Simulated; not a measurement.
# Polarisability and absorbance of two-dimensional ZnCl2 (model structure)

Wanted: the polarisability per area and the absorbance of a ZnCl2 (model structure) sheet. The cell was made here by substitution or stacking, whether or not such a phase is known.

Calculated with an electronic-structure code; DFT, PBE, plane-wave PAW, default files, scalar-relativistic, independent-particle optical response without local fields.

### 1. Set-up

The cell holds 3 atoms: 1 Zn and 2 Cl. Its edges and angles: a = 3.638 Å, b = 3.638 Å, c = 29.221 Å, α = 90.0°, β = 90.0°, γ = 60.2°. All Cd replaced by Zn in a single layer of CdCl2. Vacuum lies along c. The height across the vacuum is the one that the program set for its solve, not the one typed.

### 2. Relaxation

Spectra hang on bond lengths, so the cell is first brought to its minimum.

This step: DFT, PBE, plane-wave PAW, default files, scalar-relativistic, relaxation.

input.yaml

```yaml
crystal:
  lattice:
    - [3.63839515, 0.0, 0.0]
    - [1.80702624, 3.15763662, 0.0]
    - [0.0, 0.0, 18.87396684]
  atoms:
    - { symbol: Zn, position: [0.66717091, 0.66549302, 0.5] }
    - { symbol: Cl, position: [0.0, 0.0, 0.57180388] }
    - { symbol: Cl, position: [0.33434183, 0.33098603, 0.42819612] }
  periodic: [true, true, false]
kpoints:
  mp_grid: { grid: [7, 7, 1] }
scf:
  occupations: { method: fermi_dirac, width: 0.05 }
hamiltonian:
  xc: pbe
  pseudopotentials: { kind: paw }
output:
  forces: true
  stress: true
relax:
  f_tol: 0.02
  max_steps: 50
  cell: {}
```

Started as:

```console
$ dft run input.yaml --threads 4 --pin off --max-ram 8192MiB --backend cpu --events-out ev --progress --plain --runs-dir out
```

Numbers of over 12 decimals in the logs are rounded to 6 here.

Log:

```text
Warning: crystal.periodic: the lattice vector that does not repeat stood 0.000° off the slab's normal, 18.874 Å along it as the deck builds it. The run solves the slab on a vector along the normal, 29.221 Å long, with every atom where it was (on the deck's vector they left 16.16 Å outside them, and the widest stretch free of ions among them is 1.36 Å). A fractional position that the run reports is one of the run's ce [...]
crystal.periodic: the lattice vector that does not repeat stood 0.000° off the slab's normal, 18.874 Å along it as the deck builds it. The run solves the slab on a vector along the normal, 29.221 Å long, with every atom where it was (on the deck's vector they left 16.16 Å outside them, and the widest stretch free of ions among them is 1.36 Å). A fractional position that the run reports is one of the run's cell, which [...]
Engine: dft, x86_64-unknown-linux-gnu
Pseudopotentials: kind: paw
Pseudopotential: Zn, paw, valence charge 12, recommended cutoff 420 eV (normal), Zn.paw
Pseudopotential: Cl, paw, valence charge 7, recommended cutoff 420 eV (normal), Cl.paw
Functional definition: PBE
  parameter kappa = 0.804
  parameter beta = 0.066725
  exchange = pbe_x(kappa = kappa, mu = beta*pi^2/3)
  correlation = pbe_c(beta = beta)
Crystal: 3 atoms, lattice volume = 335.711 Å³
Basis set: ecut = 420 eV, 6465 PW (Γ), exchange–correlation on 50×50×400 points (8 copies of the dense FFT grid, shifted against one another)
Bands: 17, of which v1, the nominal top of the filled ones, is band 13 counted from 1 (12 counted from 0)
Symmetry: 2 space group operations
Space group: P-1 (ITA 2), of the structure as read, at distance tolerance 7.0e-5 Å
k-points: 25 of 49
Non-local potential: Zn, projectors of the file, l = 0: 2, l = 1: 2, l = 2: 3, l = 3: 1
Non-local potential: Cl, projectors of the file, l = 0: 2, l = 1: 2, l = 2: 2
PAW form: soft (Blöchl's): semilocal exchange-correlation on the pseudo side does not see the compensation charge
PAW one-centre angular grid: Zn, 590 points (default); XC on 64 Gauss nodes
PAW one-centre angular grid: Cl, 110 points (default); XC on 64 Gauss nodes
Initial density: superposition of atomic densities (neutral atoms: chi_scale 0, normalization atom), corrected by the library's trained network
Initial wavefunctions: pseudopotential atomic-orbital guess
Functional: x = pbe(κ = 0.804, μ = 0.219515), c = pbe(β = 0.066725)
SCF iter   1: F=—  HF=-5481.280568 eV  |F-HF|=—  |Δ(HF+E_count)|=         —  Δρ=5.55e-4  dr2=7.57e-4  ethr=1.77e-3  ⟨swp⟩=13.4  Hψ=3955  notcnv=0
preconditioner: auto → none  [insulator: Δε(μ)=4.370 eV  Ē_g=12.155 eV  σ=0.050 eV  W_gap=1.00  n_scr=16 (ndim 8)  ℏωp=10.3 eV  f_vac=0.784  D(μ)=0.00/eV (n_scr^D=0)  ε∞_Penn≈1.7]
SCF iter   2: F=—  HF=-5481.282426 eV  |F-HF|=—  |Δ(HF+E_count)|=   1.86e-3  Δρ=3.73e-4  dr2=1.20e-3  ethr=2.91e-6  ⟨swp⟩=3.7  Hψ=1485  notcnv=0
SCF iter   3: F=—  HF=-5481.282155 eV  |F-HF|=—  |Δ(HF+E_count)|=   2.71e-4  Δρ=1.78e-4  dr2=6.11e-5  ethr=2.91e-6  ⟨swp⟩=2.4  Hψ=653  notcnv=0
SCF iter   4: F=—  HF=-5481.282240 eV  |F-HF|=—  |Δ(HF+E_count)|=   8.54e-5  Δρ=7.57e-5  dr2=5.69e-5  ethr=2.35e-7  ⟨swp⟩=3.3  Hψ=1057  notcnv=0
SCF iter   5: F=—  HF=-5481.282226 eV  |F-HF|=—  |Δ(HF+E_count)|=   1.39e-5  Δρ=4.47e-5  dr2=5.72e-6  ethr=2.19e-7  ⟨swp⟩=2.0  Hψ=712  notcnv=0
SCF iter   6: F=—  HF=-5481.282225 eV  |F-HF|=—  |Δ(HF+E_count)|=   1.42e-6  Δρ=7.80e-6  dr2=6.34e-7  ethr=2.20e-8  ⟨swp⟩=2.7  Hψ=772  notcnv=0
SCF iter   7: F=—  HF=-5481.282225 eV  |F-HF|=—  |Δ(HF+E_count)|=   3.15e-8  Δρ=4.46e-6  dr2=1.76e-7  ethr=2.44e-9  ⟨swp⟩=2.2  Hψ=667  notcnv=0
SCF iter   8: F=-5481.282225 eV  HF=-5481.282225 eV  |F-HF|=1.63e-8  |Δ(HF+E_count)|=   3.63e-8  Δρ=1.41e-6  dr2=1.97e-8  ethr=3.85e-10  ⟨swp⟩=6.0  Hψ=1916  notcnv=0
SCF 1 converged in 8 iterations: F = -5481.282225 eV  dr2 = 1.97e-8
  greatest PAW one-centre occupation: 0.990 electrons in one spin orbital (limit 2), on the Zn atom at site 0 (counted from 0), in its partial waves of l = 2
relax step   1: F+E_penalty+E_count = -5481.28222456 eV  Δ(F+E_penalty+E_count) = +0.000e0 eV  max|allowed force component| = 2.355e-2 eV/Å  Δτ_max = 0.0000 Å  P = -0.652 N/m  Ω = 335.711 Å³  fix = [c, alpha, beta]  reactions: c +0.000 N/m; alpha +0.000, beta +0.000 N/m/rad  (8 SCF iters, dr2 threshold 1.00e-7 eV, accepted)
Crystal: 3 atoms, lattice volume = 331.747 Å³
Basis set: ecut = 420 eV, 6417 PW (Γ), exchange–correlation on 50×50×400 points (8 copies of the dense FFT grid, shifted against one another)
Initial density: handed on by an earlier stage of this run
Initial wavefunctions: those handed on with the density
iter 1 solved again at ethr=8.67e-7 eV; its pass at ethr=3.10e-3 eV (dr2=2.25e-4 eV) is discarded
SCF iter   1: F=—  HF=-5481.286317 eV  |F-HF|=—  |Δ(HF+E_count)|=         —  Δρ=2.91e-4  dr2=2.48e-4  ethr=8.67e-7  ⟨swp⟩=3.4  Hψ=3709  notcnv=0
preconditioner: auto → none  [insulator: Δε(μ)=4.420 eV  Ē_g=12.201 eV  σ=0.050 eV  W_gap=1.00  n_scr=16 (ndim 8)  ℏωp=10.4 eV  f_vac=0.783  D(μ)=0.00/eV (n_scr^D=0)  ε∞_Penn≈1.7]
SCF iter   2: F=—  HF=-5481.286253 eV  |F-HF|=—  |Δ(HF+E_count)|=   6.43e-5  Δρ=1.22e-4  dr2=3.31e-5  ethr=8.67e-7  ⟨swp⟩=2.9  Hψ=793  notcnv=0
SCF iter   3: F=—  HF=-5481.286249 eV  |F-HF|=—  |Δ(HF+E_count)|=   4.28e-6  Δρ=4.31e-5  dr2=1.02e-5  ethr=1.27e-7  ⟨swp⟩=3.8  Hψ=1038  notcnv=0
SCF iter   4: F=-5481.286247 eV  HF=-5481.286247 eV  |F-HF|=1.73e-8  |Δ(HF+E_count)|=   2.16e-6  Δρ=1.24e-5  dr2=2.70e-7  ethr=1.15e-9  ⟨swp⟩=5.8  Hψ=2482  notcnv=0
SCF 2 converged in 4 iterations: F = -5481.286247 eV  dr2 = 2.70e-7
relax step   2: F+E_penalty+E_count = -5481.28624658 eV  Δ(F+E_penalty+E_count) = -4.022e-3 eV  max|allowed force component| = 3.801e-2 eV/Å  Δτ_max = 0.0107 Å  P = -0.369 N/m  Ω = 331.747 Å³  energy of the carried Pulay correction = +2.309e-4 eV  fix = [c, alpha, beta]  reactions: c +0.000 N/m; alpha -0.000, beta +0.000 N/m/rad  (4 SCF iters, dr2 threshold 3.00e-7 eV, accepted)
Crystal: 3 atoms, lattice volume = 326.590 Å³
Basis set: ecut = 420 eV, 6307 PW (Γ), exchange–correlation on 50×50×400 points (8 copies of the dense FFT grid, shifted against one another)
iter 1 solved again at ethr=7.32e-6 eV; its pass at ethr=3.10e-3 eV (dr2=1.90e-3 eV) is discarded
SCF iter   1: F=—  HF=-5481.279260 eV  |F-HF|=—  |Δ(HF+E_count)|=         —  Δρ=6.19e-4  dr2=1.99e-3  ethr=7.32e-6  ⟨swp⟩=2.6  Hψ=3525  notcnv=0
preconditioner: auto → none  [insulator: Δε(μ)=4.574 eV  Ē_g=12.342 eV  σ=0.050 eV  W_gap=1.00  n_scr=16 (ndim 8)  ℏωp=10.5 eV  f_vac=0.785  D(μ)=0.00/eV (n_scr^D=0)  ε∞_Penn≈1.7]
SCF iter   2: F=—  HF=-5481.278870 eV  |F-HF|=—  |Δ(HF+E_count)|=   3.91e-4  Δρ=3.61e-4  dr2=4.76e-4  ethr=7.32e-6  ⟨swp⟩=2.8  Hψ=694  notcnv=0
SCF iter   3: F=—  HF=-5481.278761 eV  |F-HF|=—  |Δ(HF+E_count)|=   1.09e-4  Δρ=1.60e-4  dr2=4.91e-5  ethr=1.83e-6  ⟨swp⟩=3.2  Hψ=860  notcnv=0
SCF iter   4: F=—  HF=-5481.278744 eV  |F-HF|=—  |Δ(HF+E_count)|=   1.70e-5  Δρ=7.30e-5  dr2=8.82e-6  ethr=1.89e-7  ⟨swp⟩=2.4  Hψ=813  notcnv=0
SCF iter   5: F=—  HF=-5481.278743 eV  |F-HF|=—  |Δ(HF+E_count)|=   8.67e-7  Δρ=1.48e-5  dr2=3.38e-7  ethr=3.39e-8  ⟨swp⟩=2.7  Hψ=741  notcnv=0
SCF iter   6: F=-5481.278743 eV  HF=-5481.278743 eV  |F-HF|=7.65e-9  |Δ(HF+E_count)|=   2.26e-7  Δρ=3.55e-6  dr2=2.10e-8  ethr=9.43e-10  ⟨swp⟩=6.0  Hψ=2064  notcnv=0
SCF 3 converged in 6 iterations: F = -5481.278743 eV  dr2 = 2.10e-8
relax step   3: F+E_penalty+E_count = -5481.27874349 eV  Δ(F+E_penalty+E_count) = +7.503e-3 eV  max|allowed force component| = 2.611e-1 eV/Å  Δτ_max = 0.0289 Å  P = +0.679 N/m  Ω = 326.590 Å³  energy of the carried Pulay correction = +5.356e-4 eV  fix = [c, alpha, beta]  (6 SCF iters, dr2 threshold 2.45e-7 eV, rejected (line search))
[...]
relax step   4: F+E_penalty+E_count = -5481.28764586 eV  Δ(F+E_penalty+E_count) = -1.399e-3 eV  max|allowed force component| = 3.117e-3 eV/Å  Δτ_max = 0.0012 Å  P = -0.093 N/m  Ω = 329.228 Å³  energy of the carried Pulay correction = +3.791e-4 eV  fix = [c, alpha, beta]  reactions: c +0.000 N/m; alpha +0.000, beta -0.000 N/m/rad  (10 SCF iters, accepted)
[...]
relax step   5: F+E_penalty+E_count = -5481.28781088 eV  Δ(F+E_penalty+E_count) = -1.650e-4 eV  max|allowed force component| = 1.570e-3 eV/Å  Δτ_max = 0.0019 Å  P = +0.003 N/m  Ω = 328.166 Å³  energy of the carried Pulay correction = +4.420e-4 eV  fix = [c, alpha, beta]  reactions: c -0.000 N/m; alpha +0.000, beta -0.000 N/m/rad  (5 SCF iters, dr2 threshold 1.84e-8 eV, accepted)
Initial wavefunctions: pseudopotential atomic-orbital guess (no wavefunctions were taken with the density)
iter 1 solved again at ethr=4.64e-6 eV; its pass at ethr=3.10e-3 eV (dr2=1.21e-3 eV) is discarded
SCF iter   1: F=—  HF=-5481.287387 eV  |F-HF|=—  |Δ(HF+E_count)|=         —  Δρ=1.52e-5  dr2=2.29e-7  ethr=4.64e-6  ⟨swp⟩=4.2  Hψ=5388  notcnv=0
eigensolver tolerance schedule: the retry pair's looser diagonalisation over-reported the residual by 5261.51 of it (diagonalisation noise at an unbounded share of the residual, at the tolerance the schedule requests for it); recorded, not acted on — ethr = c·dr2/N_el stays at c = 1.0e-1
preconditioner: auto → none  [insulator: Δε(μ)=4.467 eV  Ē_g=12.232 eV  σ=0.050 eV  W_gap=1.00  n_scr=16 (ndim 8)  ℏωp=10.5 eV  f_vac=0.783  D(μ)=0.00/eV (n_scr^D=0)  ε∞_Penn≈1.7]
SCF iter   2: F=—  HF=-5481.287374 eV  |F-HF|=—  |Δ(HF+E_count)|=   1.31e-5  Δρ=1.80e-5  dr2=4.91e-7  ethr=8.82e-10  ⟨swp⟩=4.7  Hψ=1459  notcnv=0
SCF iter   3: F=—  HF=-5481.287374 eV  |F-HF|=—  |Δ(HF+E_count)|=   1.22e-7  Δρ=5.30e-6  dr2=1.29e-7  ethr=8.82e-10  ⟨swp⟩=2.0  Hψ=700  notcnv=0
SCF iter   4: F=—  HF=-5481.287374 eV  |F-HF|=—  |Δ(HF+E_count)|=   7.75e-8  Δρ=1.19e-6  dr2=6.56e-9  ethr=4.95e-10  ⟨swp⟩=3.0  Hψ=852  notcnv=0
SCF iter   5: F=—  HF=-5481.287374 eV  |F-HF|=—  |Δ(HF+E_count)|=   1.61e-9  Δρ=3.25e-7  dr2=1.42e-10  ethr=2.52e-11  ⟨swp⟩=3.1  Hψ=827  notcnv=0
SCF iter   6: F=-5481.287374 eV  HF=-5481.287374 eV  |F-HF|=3.27e-11  |Δ(HF+E_count)|=  1.01e-10  Δρ=1.15e-7  dr2=1.62e-11  ethr=1.00e-12  ⟨swp⟩=6.3  Hψ=3134  notcnv=0
SCF 6 converged in 6 iterations: F = -5481.287374 eV  dr2 = 1.62e-11
relax step   6: F+E_penalty+E_count = -5481.28737433 eV  Δ(F+E_penalty+E_count) = +4.366e-4 eV  max|allowed force component| = 1.565e-3 eV/Å  Δτ_max = 0.0000 Å  P = +0.002 N/m  Ω = 328.166 Å³  fix = [c, alpha, beta]  reactions: c -0.000 N/m; alpha +0.000, beta -0.000 N/m/rad  stress off target by 1.22e-2 N/m on what of the cell is left free  SCF on the basis re-selected at this cell (its energy is not comparable with the rows above)  (6 SCF iters)
basis re-selected at this cell: Δ(F+E_penalty+E_count) = +4.366e-4 eV, ΔP = -0.000 N/m vs the last step (what re-selecting the basis moved, of the pressure what is left beyond the Pulay correction that the steps carried, after the strain that the cell walked since its last selection, with what the two solves' SCF thresholds leave and, on support functions, any second-order correction that the steps lacked; it is no m [...]
SCF converged after 6 iterations
Free energy (F): -5481.287374 eV
Harris-Foulkes:  -5481.287374 eV  (|F-HF|=3.27e-11)
Internal energy: -5481.287374 eV  (E = F + TS)
E sigma→0 (E₀):  -5481.287374 eV
Fermi energy:    -5.593061 eV
--- Per-component energies (eV) ---
  E_band       = -323.519937
  E_kinetic    = 451.974269
  E_local      = -35072.223338  (includes V_loc(G=0)·N_el)
  E_nonlocal   = 676.595980
  E_hartree    = 17156.756967
  E_xc         = -349.454605
  E_vxc        = -293.528795  (∫ρ·V_xc dr)
  E_paw        = -3151.802592  (= ΣΔE_a)
  E_vpaw       = -399.851816  (= ΣTr[D̂ρ^β])
  E_aug_tail   = -0.000183  (compensation charges beyond the density's cutoff)
  E_ewald      = 14806.866128
  E_smearing   = -0.000000  (= −TS)
  E_closure    = 0.000000  (closes the sum)
  Σ components = -5481.287374   (vs F -5481.287374, Δ=0.00e0)
--- Forces (eV/Å), atoms counted from 1 ---
  atom   1  Zn     0.00000000     0.00000000     0.00000000
  atom   2  Cl     0.00156505     0.00001851     0.00028912
  atom   3  Cl    -0.00156505    -0.00001851    -0.00028912
  max |Σ_I F_I| component: 0.00e0 eV/Å
--- 2D stress c σ (N/m, compression-positive) ---
        0.001771       0.009772      -0.000000
        0.009772       0.003135       0.000000
       -0.000000       0.000000      -0.000000
  P = ½ c Tr σ = 0.0025 N/m
--- Relaxed structure (5 steps of the walk, 4 accepted, 1 SCFs on fresh bases) ---
  F+E_penalty+E_count = -5481.28737433 eV   max|allowed force component| = 1.565e-3 eV/Å   (the final SCF, on the basis selected at the relaxed cell)
  cell:  # Å, volume = 328.1657 Å³
    - [3.601202, 0.00465458, 0]
    - [1.792593, 3.120863, 0]
    - [0, 0, 29.220896]
  atoms:
    - { symbol: Zn, position: [0.667171, 0.665493, 0.322953] }
    - { symbol: Cl, position: [-6.18265576110891e-6, -0.00116395, 0.369763] }
    - { symbol: Cl, position: [0.334348, 0.332150, 0.276143] }
```

The job ended after 5.9 s (4 threads of AMD EPYC 9R45, shared host; peak memory 0.72 GiB; 20 s of CPU time).

With the open boundary the program solves in a cell lengthened to 29.2 Å along the normal; volumes below are of that cell.

Step by step:

```
step  energy less that of the first step (eV)  largest force component (eV/Å)  volume (Å³)
   1                                   0.0000                          0.0235       335.71
   2                                  -0.0040                          0.0380       331.75
   3                                   0.0035                          0.2611       326.59
   4                                  -0.0054                          0.0031       329.23
   5                                  -0.0056                          0.0016       328.17
  6*                                  -0.0051                          0.0016       328.17
```

Relaxation steps marked * repeat the geometry before them on a plane-wave basis chosen anew for their cell, so energy and pressure can jump there. Relaxation step 3 was tried and not accepted.

Forces are held to the 2 operations that the run works with; a distortion that breaks them can't arise in this run.

```
cell as run  before  after  change
      a (Å)   3.638  3.601  -1.0 %
      b (Å)   3.638  3.599  -1.1 %
      γ (°)   60.22  60.05  -0.3 %
```

The atoms that moved most (Å, along periodic axes as changes of fractional coordinates times the final cell, across vacuum about the mean position):

```
atom      dx      dy      dz  length
 Cl2  -0.002  -0.004   0.013   0.013
 Cl3   0.002   0.004  -0.013   0.013
```

The relaxed structure:

```xyz
3
Lattice="3.6012 0.0047 0.0000 1.7926 3.1209 0.0000 0.0000 0.0000 29.2209" Properties=species:S:1:pos:R:3
Zn    3.5956    2.0800    9.4370
Cl   -0.0021   -0.0036   10.8048
Cl    1.7995    1.0382    8.0692
```

The relaxation ends with a largest force component of 0.0016 eV/Å.

(Part 1 of 2 ends here.)

[Logs are printed without paths, hosts, clocks, repeated set-up lines and the standing remarks that a program may print on its own settings, such as how far it seeks lower states.]

[Hosts, paths, dates, database ids (printed as entryN), source tags and the programs' standing remarks are cut or masked in the printed files.]
